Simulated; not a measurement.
# CaCo2P2: parallel and opposed starts

Wanted: the moments of CaCo2P2 and the energy of each order that was tried.

Main program and level: unnamed code; PBE; plane-wave spin-polarised DFT, collinear, default PAW files, self-consistent single point.

**What experiment says.**

“Physical Properties of Metallic Antiferromagnetic CaCo1.86As2 Single Crystals” (2014, arxiv:1402.6725) quotes from earlier work for CaCo2P2, ThCr2Si2-type (literature value): moment (ordered moment per Co, in ab plane) 0.32 ± 0.02 μB [Literature value cited for comparison].

In doubt: warnings of the run leave room for a lower electronic state (step 4), so energies may not be the lowest and differences between runs may mislead.

## (1) Set-up

The structure is tetragonal, space group I4/mmm (No. 139). Conventional cell: a = 3.846 Å, b = 3.846 Å, c = 9.520 Å, α = 90.00°, β = 90.00°, γ = 90.00°. Nearest to Ca lie 10 P at 3.00 to 3.48 Å and 8 Co at 3.06 Å. Co has 4 P at 2.22 Å and 4 Co at 2.72 Å and 4 Ca at 3.06 Å nearest. Nearest to P lie 4 Co at 2.22 Å and 5 P at 2.56 to 3.50 Å and 5 Ca at 3.00 to 3.48 Å. Farther neighbours are not listed.

## (2) Order 1, typed as ferro ++

The first start has every moment pointing the same way.

Input file input.yaml:

```yaml
crystal:
  lattice:
    - [-1.922761238, 1.922761238, 4.7599417036]
    - [1.922761238, -1.922761238, 4.7599417036]
    - [1.922761238, 1.922761238, -4.7599417036]
  atoms:
    - { symbol: Ca, position: [0.0, 0.0, 0.0] }
    - { symbol: Co, position: [0.25, 0.75, 0.5], spin: 2.0 }
    - { symbol: Co, position: [0.75, 0.25, 0.5], spin: 2.0 }
    - { symbol: P, position: [0.6343299, 0.6343299, 0.0] }
    - { symbol: P, position: [0.3656701, 0.3656701, 0.0] }
magnetization:
  spin_polarized: true
kpoints:
  mp_grid: { grid: [14, 14, 14] }
hamiltonian:
  xc: pbe
scf:
  occupations: { method: fermi_dirac, width: 0.1 }
checkpoint:
  write: ground.run
  compress: false
  write_wavefunctions: false
  write_every: 100000
```

Command:

```sh
$ dft run input.yaml --threads 4 --pin off --max-ram 8192MiB --backend cpu --events-out ev --progress --plain --runs-dir out
```

Numbers of over 12 decimals in the logs are rounded to 6 here.

Output:

```text
basis.fft_grid_basis auto: the FFT boxes are laid along the combinations [[1, 0, 1], [0, 1, 1], [0, 0, 1]] of the cell's own vectors, 3.846, 3.846 and 5.482 Å long. The dense box has 27×27×40 points. Along the cell's own vectors, as sized, it would have 40×40×40, 2.19 times as many. Of the 16 symmetry operations that the crystal satisfies within crystal.symmetry.tolerance (time reversal apart; of a slab, those that k [...]
Engine: dft, aarch64-unknown-linux-gnu
Pseudopotentials: kind: paw
Pseudopotential: Ca, paw, valence charge 10, recommended cutoff 420 eV (normal), Ca.paw
Pseudopotential: Co, paw, valence charge 17, recommended cutoff 420 eV (normal), Co.paw
Pseudopotential: P, paw, valence charge 5, recommended cutoff 420 eV (normal), P.paw
Functional definition: PBE
  parameter kappa = 0.804
  parameter beta = 0.066725
  exchange = pbe_x(kappa = kappa, mu = beta*pi^2/3)
  correlation = pbe_c(beta = beta)
Crystal: 5 atoms, lattice volume = 70.390 Å³
Basis set: ecut = 420 eV, 1371 PW (Γ), FFT grids on a1+a3, a2+a3, a3
Bands: 35, of which v1, the nominal top of the filled ones, is band 27 counted from 1 (26 counted from 0)
Symmetry: 16 space group operations
Space group: I4/mmm (ITA 139), of the structure as read, at distance tolerance 4.1e-5 Å
Magnetic group: BNS 139.531 (UNI 1191), of the structure as read, at distance tolerance 4.1e-5 Å
k-points: 244 of 2744
Non-local potential: Ca, projectors of the file, l = 0: 3, l = 1: 2, l = 2: 2
Non-local potential: Co, projectors of the file, l = 0: 3, l = 1: 2, l = 2: 3, l = 3: 1
Non-local potential: P, projectors of the file, l = 0: 2, l = 1: 2, l = 2: 2
PAW form: soft (Blöchl's): semilocal exchange-correlation on the pseudo side does not see the compensation charge
PAW one-centre angular grid: Ca, 110 points (default); XC on 64 Gauss nodes
PAW one-centre angular grid: Co, 590 points (default); XC on 64 Gauss nodes
PAW one-centre angular grid: P, 110 points (default); XC on 64 Gauss nodes
Initial density: superposition of atomic densities (chi_scale 0.1, normalization cell, long waves kept (reshape's long-wave potential 0.00 eV rms))
Starting moments: Σ|m| = 4 μB on 2 of 5 sites
Initial wavefunctions: pseudopotential atomic-orbital guess
Functional: x = pbe(κ = 0.804, μ = 0.219515), c = pbe(β = 0.066725)
SCF iter   1: F=—  HF=-13588.040071 eV  |F-HF|=—  |Δ(HF+E_count)|=         —  Δρ=1.95e-1 (↑1.95e-1 ↓3.40e-2)  dr2=2.09e1  dr2_m=6.40e0  M=1.005 μB ∫|m|=1.491 μB  β_m=0.30  ethr=3.10e-3  ⟨swp⟩=7.8  Hψ=82796  notcnv=0  defer=2
Mixer restart at iter 1: flushing history
preconditioner: auto → Kerker (q_TF=auto, 2.610 Å⁻¹)  [metal: Δε(μ)=0.001 eV  Ē_g=10.037 eV  σ=0.100 eV  W_gap=0.00  n_scr=22 (ndim 8)  ℏωp=26.6 eV  f_vac=0.000  D(μ)=4.29/eV (n_scr^D=36)]
spin=Collinear: Kerker preconditioning applied to the charge; magnetization (m = ρ↑ − ρ↓) channel mixes plain (no charge-response kernel on spin).
SCF iter   2: F=—  HF=-13581.250180 eV  |F-HF|=—  |Δ(HF+E_count)|=    6.79e0  Δρ=6.12e-2 (↑5.33e-2 ↓6.12e-2)  dr2=7.29e-1  dr2_m=1.96e0  M=1.446 μB ∫|m|=1.728 μB  β_m=0.35  ethr=3.10e-3  ⟨swp⟩=3.1  Hψ=40877  notcnv=0  defer=64
SCF iter   3: F=—  HF=-13582.675890 eV  |F-HF|=—  |Δ(HF+E_count)|=    1.43e0  Δρ=4.80e-2 (↑3.30e-2 ↓4.80e-2)  dr2=3.33e-1  dr2_m=9.98e-1  M=1.355 μB ∫|m|=1.589 μB  β_m=0.67  ethr=1.35e-3  ⟨swp⟩=2.1  Hψ=29813  notcnv=0  defer=363
SCF iter   4: F=—  HF=-13584.994980 eV  |F-HF|=—  |Δ(HF+E_count)|=    2.32e0  Δρ=2.75e-2 (↑1.69e-2 ↓2.75e-2)  dr2=1.43e0  dr2_m=1.88e-2  M=1.163 μB ∫|m|=1.283 μB  β_m=0.82  ethr=6.17e-4  ⟨swp⟩=3.0  Hψ=35601  notcnv=0  defer=363
SCF iter   5: F=—  HF=-13584.772456 eV  |F-HF|=—  |Δ(HF+E_count)|=   2.23e-1  Δρ=2.18e-2 (↑1.15e-2 ↓2.18e-2)  dr2=4.44e-1  dr2_m=1.97e-2  M=1.079 μB ∫|m|=1.177 μB  β_m=0.87  ethr=6.17e-4  ⟨swp⟩=3.1  Hψ=39176  notcnv=0  defer=452
SCF iter   6: F=—  HF=-13584.867822 eV  |F-HF|=—  |Δ(HF+E_count)|=   9.54e-2  Δρ=7.00e-3 (↑4.47e-3 ↓7.00e-3)  dr2=5.04e-2  dr2_m=1.19e-3  M=1.122 μB ∫|m|=1.231 μB  β_m=0.94  ethr=6.17e-4  ⟨swp⟩=2.0  Hψ=27303  notcnv=0  defer=472
SCF iter   7: F=—  HF=-13584.882293 eV  |F-HF|=—  |Δ(HF+E_count)|=   1.45e-2  Δρ=4.91e-4 (↑3.15e-4 ↓4.91e-4)  dr2=8.45e-4  dr2_m=2.26e-5  M=1.140 μB ∫|m|=1.255 μB  β_m=0.97  ethr=9.33e-5  ⟨swp⟩=2.0  Hψ=29715  notcnv=0  defer=469
SCF iter   8: F=—  HF=-13584.882428 eV  |F-HF|=—  |Δ(HF+E_count)|=   1.34e-4  Δρ=3.97e-4 (↑3.97e-4 ↓3.46e-4)  dr2=2.86e-4  dr2_m=9.86e-7  M=1.139 μB ∫|m|=1.255 μB  β_m=0.98  ethr=1.57e-6  ⟨swp⟩=2.0  Hψ=25149  notcnv=0  defer=469
SCF iter   9: F=—  HF=-13584.882446 eV  |F-HF|=—  |Δ(HF+E_count)|=   1.86e-5  Δρ=1.64e-4 (↑1.64e-4 ↓1.61e-4)  dr2=5.04e-5  dr2_m=9.58e-8  M=1.139 μB ∫|m|=1.255 μB  β_m=0.99  ethr=5.30e-7  ⟨swp⟩=2.0  Hψ=19695  notcnv=0  defer=469
SCF iter  10: F=—  HF=-13584.882446 eV  |F-HF|=—  |Δ(HF+E_count)|=   3.68e-7  Δρ=1.80e-5 (↑1.21e-5 ↓1.80e-5)  dr2=1.24e-6  dr2_m=1.17e-8  M=1.139 μB ∫|m|=1.255 μB  β_m=1.00  ethr=9.33e-8  ⟨swp⟩=2.0  Hψ=21867  notcnv=0  defer=469
SCF iter  11: F=—  HF=-13584.882446 eV  |F-HF|=—  |Δ(HF+E_count)|=   7.43e-8  Δρ=7.34e-6 (↑7.34e-6 ↓3.46e-6)  dr2=6.55e-8  dr2_m=3.63e-9  M=1.139 μB ∫|m|=1.255 μB  β_m=0.84  ethr=2.29e-9  ⟨swp⟩=2.0  Hψ=23234  notcnv=0  defer=469
SCF iter  12: F=-13584.882446 eV  HF=-13584.882446 eV  |F-HF|=1.55e-8  |Δ(HF+E_count)|=   4.61e-9  Δρ=3.26e-6 (↑3.26e-6 ↓3.10e-6)  dr2=1.52e-8  dr2_m=1.07e-11  M=1.139 μB ∫|m|=1.255 μB  ethr=1.21e-10  ⟨swp⟩=1.0  Hψ=49607  notcnv=0
SCF 1 converged in 12 iterations: F = -13584.882446 eV  dr2 = 1.52e-8
  greatest PAW one-centre occupation: 1.001 electrons in one spin orbital (limit 2), on the Co atom at site 2 (counted from 0), in its partial waves of l = 1
SCF converged after 12 iterations
Magnetization: 1.1387 μB (27.5694 up, 26.4306 down)
Absolute magnetization: 1.2559 μB (∫|ρ↑−ρ↓|, with the PAW one-centre terms)
Spin contamination: 0.0364 ħ² per cell (⟨S²⟩ above its minimum at these occupations)
Per-site moments (μB) at R_I (Å): [(0.00666242, 1.239517), (0.556629, 0.914000), (0.556629, 0.914000), (0.00679875, 0.914000), (0.00679875, 0.914000)]
Free energy (F): -13584.882446 eV
Harris-Foulkes:  -13584.882446 eV  (|F-HF|=1.55e-8)
Internal energy: -13584.792082 eV  (E = F + TS)
E sigma→0 (E₀):  -13584.837264 eV
Entropy (-TS):   -0.090363 eV (-18.073 meV/atom)
Fermi energy:    13.698167 eV
--- Per-component energies (eV) ---
  E_band       = -673.937285
  E_kinetic    = 1341.878990
  E_local      = -8736.736395  (includes V_loc(G=0)·N_el)
  E_nonlocal   = 1042.846510
  E_hartree    = 3727.154518
  E_xc         = -584.247942
  E_vxc        = -711.368729  (∫ρ·V_xc dr)
  E_paw        = -5031.593625  (= ΣΔE_a)
  E_vpaw       = -1064.853742  (= ΣTr[D̂ρ^β])
  E_aug_tail   = 0.000157  (compensation charges beyond the density's cutoff)
  E_ewald      = -5344.094295
  E_smearing   = -0.090363  (= −TS)
  E_closure    = -0.000000  (closes the sum)
  Σ components = -13584.882446   (vs F -13584.882446, Δ=0.00e0)
```

The job ended after 23 s (4 threads of Arm Neoverse V1, shared host; peak memory 1 GiB; 90 s of CPU time).

The column dr2 measures how far the density is from self-consistency, as an energy; F and HF (Harris–Foulkes) agree once it is small.

Site moment by atom:

```tsv
atom	site moment (μB)
Ca1	0.007
Co2	0.557
Co3	0.557
P4	0.007
P5	0.007
```

The run ends ferromagnetic, with moments up to 0.557 μB.

## (3) Run 2 (antiferro +−)

Opposed moments come next; the k mesh has the same density, so that energies compare.

input.yaml, as its differences from that of step 2:

```diff
@@ -8,3 +8,3 @@
     - { symbol: Co, position: [0.25, 0.75, 0.5], spin: 2.0 }
-    - { symbol: Co, position: [0.75, 0.25, 0.5], spin: 2.0 }
+    - { symbol: Co, position: [0.75, 0.25, 0.5], spin: -2.0 }
     - { symbol: P, position: [0.6343299, 0.6343299, 0.0] }
```

Output:

```text
[...]
Crystal: 5 atoms, lattice volume = 70.390 Å³
Basis set: ecut = 420 eV, 1371 PW (Γ), FFT grids on a1+a3, a2+a3, a3
Bands: 35, of which v1, the nominal top of the filled ones, is band 27 counted from 1 (26 counted from 0)
Symmetry: 8 space group operations
[...]
k-points: 244 of 2744 (time reversal used)
[...]
Starting moments: Σ|m| = 4 μB on 2 of 5 sites
Starting magnetic order: antiferromagnet; an inversion exchanges its spin sublattices: spin-degenerate at every k-point
[...]
SCF iter   1: F=—  HF=-13588.071592 eV  |F-HF|=—  |Δ(HF+E_count)|=         —  Δρ=1.41e-1 (↑1.41e-1 ↓1.41e-1)  dr2=2.19e1  dr2_m=6.39e0  M=0.000 μB ∫|m|=1.414 μB  β_m=0.30  ethr=3.10e-3  ⟨swp⟩=7.7  Hψ=83396  notcnv=0  defer=35
[...]
SCF iter  19: F=-13584.882446 eV  HF=-13584.882446 eV  |F-HF|=1.61e-8  |Δ(HF+E_count)|=   1.03e-8  Δρ=3.05e-6 (↑3.05e-6 ↓3.01e-6)  dr2=2.09e-8  dr2_m=6.78e-11  M=1.139 μB ∫|m|=1.255 μB  ethr=1.59e-10  ⟨swp⟩=1.0  Hψ=41276  notcnv=0
SCF 1 converged in 19 iterations: F = -13584.882446 eV  dr2 = 2.09e-8
[...]
WARN: the starting moments were not kept: 1 of 2 ended reversed and 1 kept their direction, counting a site from 0.1 of the cell's largest site moment. The largest reversed, site 2 (counted from 0, in the order of the report's site_moments_mub), started with -2.0 μB and closes at +5.6e-1 μB in its sphere. The starting moments cancel, and the net magnetisation is 1.2e0 μB in size, over 0.1 of its absolute magnetisatio [...]
SCF converged after 19 iterations
Magnetization: 1.1387 μB (27.5694 up, 26.4306 down)
Absolute magnetization: 1.2558 μB (∫|ρ↑−ρ↓|, with the PAW one-centre terms)
[...]
Per-site moments (μB) at R_I (Å): [(0.00666203, 1.239517), (0.556627, 0.914000), (0.556627, 0.914000), (0.00679883, 0.914000), (0.00679883, 0.914000)]
Free energy (F): -13584.882446 eV
[...]
Internal energy: -13584.792082 eV  (E = F + TS)
E sigma→0 (E₀):  -13584.837264 eV
Entropy (-TS):   -0.090364 eV (-18.073 meV/atom)
Fermi energy:    13.698165 eV
[...]
```

Elapsed: 62 s, on 4 threads; peak memory 1 GiB; 4.1 min of CPU time.

Site moment by atom:

```tsv
atom	site moment (μB)
Ca1	0.007
Co2	0.557
Co3	0.557
P4	0.007
P5	0.007
```

The run ends ferromagnetic, with moments up to 0.557 μB; some typed moments turned over.

## (4) Run 3 (antiferro q=(0,0,1/2) +−+−)

Wavevectors q are in fractions of the reciprocal vectors of the first cell as typed.

This order needs a doubled cell of 10 atoms.

input.yaml, the sections that differ from step 3:

```yaml
crystal:
  lattice:
    - [-1.922761238, 1.922761238, 4.7599417036]
    - [1.922761238, -1.922761238, 4.7599417036]
    - [3.845522476, 3.845522476, -9.5198834072]
  atoms:
    - { symbol: Ca, position: [0.0, 0.0, 0.0] }
    - { symbol: Ca, position: [0.0, 0.0, 0.5] }
    - { symbol: Co, position: [0.25, 0.75, 0.25], spin: 2.0 }
    - { symbol: Co, position: [0.25, 0.75, 0.75], spin: -2.0 }
    - { symbol: Co, position: [0.75, 0.25, 0.25], spin: 2.0 }
    - { symbol: Co, position: [0.75, 0.25, 0.75], spin: -2.0 }
    - { symbol: P, position: [0.6343299, 0.6343299, 0.0] }
    - { symbol: P, position: [0.6343299, 0.6343299, 0.5] }
    - { symbol: P, position: [0.3656701, 0.3656701, 0.0] }
    - { symbol: P, position: [0.3656701, 0.3656701, 0.5] }
kpoints:
  mp_grid: { grid: [14, 14, 7] }
# magnetization, hamiltonian, scf, checkpoint: as in step 3
```

Output:

```text
[...]
Crystal: 10 atoms, lattice volume = 140.780 Å³
Basis set: ecut = 420 eV, 2741 PW (Γ), FFT grids on a1+a2+a3, a2, −a1+a2
Bands: 70, of which v1, the nominal top of the filled ones, is band 54 counted from 1 (53 counted from 0)
Symmetry: 8 space group operations
[...]
k-points: 228 of 1372
[...]
Starting moments: Σ|m| = 8 μB on 4 of 10 sites
[...]
Free energy (F): -27169.683192 eV
[...]
Internal energy: -27169.414243 eV  (E = F + TS)
E sigma→0 (E₀):  -27169.548717 eV
Entropy (-TS):   -0.268949 eV (-26.895 meV/atom)
Fermi energy:    13.726414 eV
[...]
[key lines of the parts left out:]
SCF converged after 14 iterations
Magnetization: 0.0000 μB (54.0000 up, 54.0000 down)
```

Run time: 2.5 min. Hardware: 4 threads; peak memory 4.1 GiB; 10 min of CPU time.

Site moment by atom:

```tsv
atom	site moment (μB)
Ca1	0.000
Ca2	0.000
Co3	0.306
Co4	-0.306
Co5	0.306
Co6	-0.306
P7	0.000
P8	0.000
P9	0.000
P10	0.000
```

The run ends antiferromagnetic, with moments up to 0.306 μB, 8.17 meV an atom above the first run in free energy.

## (5) Start 4: antiferro q=(0,1/2,0) +−+−

This order needs a doubled cell of 10 atoms.

This run holds the same structure in another cell (b 5.482 → 10.964 Å, c 10.964 → 5.482 Å).

input.yaml, the sections that differ from step 4:

```yaml
crystal:
  lattice:
    - [-1.922761238, 1.922761238, 4.7599417036]
    - [3.845522476, -3.845522476, 9.5198834072]
    - [1.922761238, 1.922761238, -4.7599417036]
  atoms:
    - { symbol: Ca, position: [0.0, 0.0, 0.0] }
    - { symbol: Ca, position: [0.0, 0.5, 0.0] }
    - { symbol: Co, position: [0.25, 0.375, 0.5], spin: 2.0 }
    - { symbol: Co, position: [0.25, 0.875, 0.5], spin: -2.0 }
    - { symbol: Co, position: [0.75, 0.125, 0.5], spin: 2.0 }
    - { symbol: Co, position: [0.75, 0.625, 0.5], spin: -2.0 }
    - { symbol: P, position: [0.6343299, 0.31716495, 0.0] }
    - { symbol: P, position: [0.6343299, 0.81716495, 0.0] }
    - { symbol: P, position: [0.3656701, 0.18283505, 0.0] }
    - { symbol: P, position: [0.3656701, 0.68283505, 0.0] }
kpoints:
  mp_grid: { grid: [14, 7, 14] }
# magnetization, hamiltonian, scf, checkpoint: as in step 4
```

Output:

```text
basis.fft_grid_basis auto: the FFT boxes are laid along the combinations [[1, 0, 1], [0, 1, 2], [0, 0, 1]] of the cell's own vectors, 3.846, 7.691 and 5.482 Å long. The dense box has 27×54×40 points. Along the cell's own vectors, as sized, it would have 40×75×40, 2.06 times as many. basis.fft_grid_basis: typed keeps the cell's own vectors: state it where this run's energies or levels are differenced outside the engine with another run's, or held beside a run that keeps those vectors.
Engine: dft, aarch64-unknown-linux-gnu
Pseudopotentials: kind: paw
[...]
SCF iter  15: F=—  HF=-27169.671955 eV  |F-HF|=—  |Δ(HF+E_count)|=   2.49e-9  Δρ=9.09e-7 (↑9.09e-7 ↓9.09e-7)  dr2=2.13e-9  dr2_m=4.96e-10  M=0.000 μB ∫|m|=0.000 μB  β_m=0.98  ethr=4.75e-11  ⟨swp⟩=2.0  Hψ=34016  notcnv=0  defer=1564
SCF iter  16: F=-27169.671955 eV  HF=-27169.671955 eV  |F-HF|=1.20e-10  |Δ(HF+E_count)|=  5.24e-10  Δρ=1.89e-7 (↑1.89e-7 ↓1.89e-7)  dr2=1.93e-10  dr2_m=2.96e-12  M=0.000 μB ∫|m|=0.000 μB  ethr=1.98e-12  ⟨swp⟩=1.0  Hψ=66881  notcnv=0
SCF 1 converged in 16 iterations: F = -27169.671955 eV  dr2 = 1.93e-10
[...]
```

Wall time 5.6 min (4 threads); peak memory 6.1 GiB.

The run was cut off at the time limit after its SCF loop had closed; no result of it is taken.

[end of part 1 of 2]

[Logs and program files are shortened in this print: banners, set-up blocks, solver, clock and traceback lines can be left out without a mark of their own.]

[Logs are printed without paths, hosts, clocks, repeated set-up lines and the standing remarks that a program may print on its own settings, such as how far it seeks lower states.]

[Hosts, paths, dates, database ids (printed as entryN), source tags and the programs' standing remarks are cut or masked in the printed files.]

[Where a cell is said to come from a database of computed structures, the database is the Materials Project.]
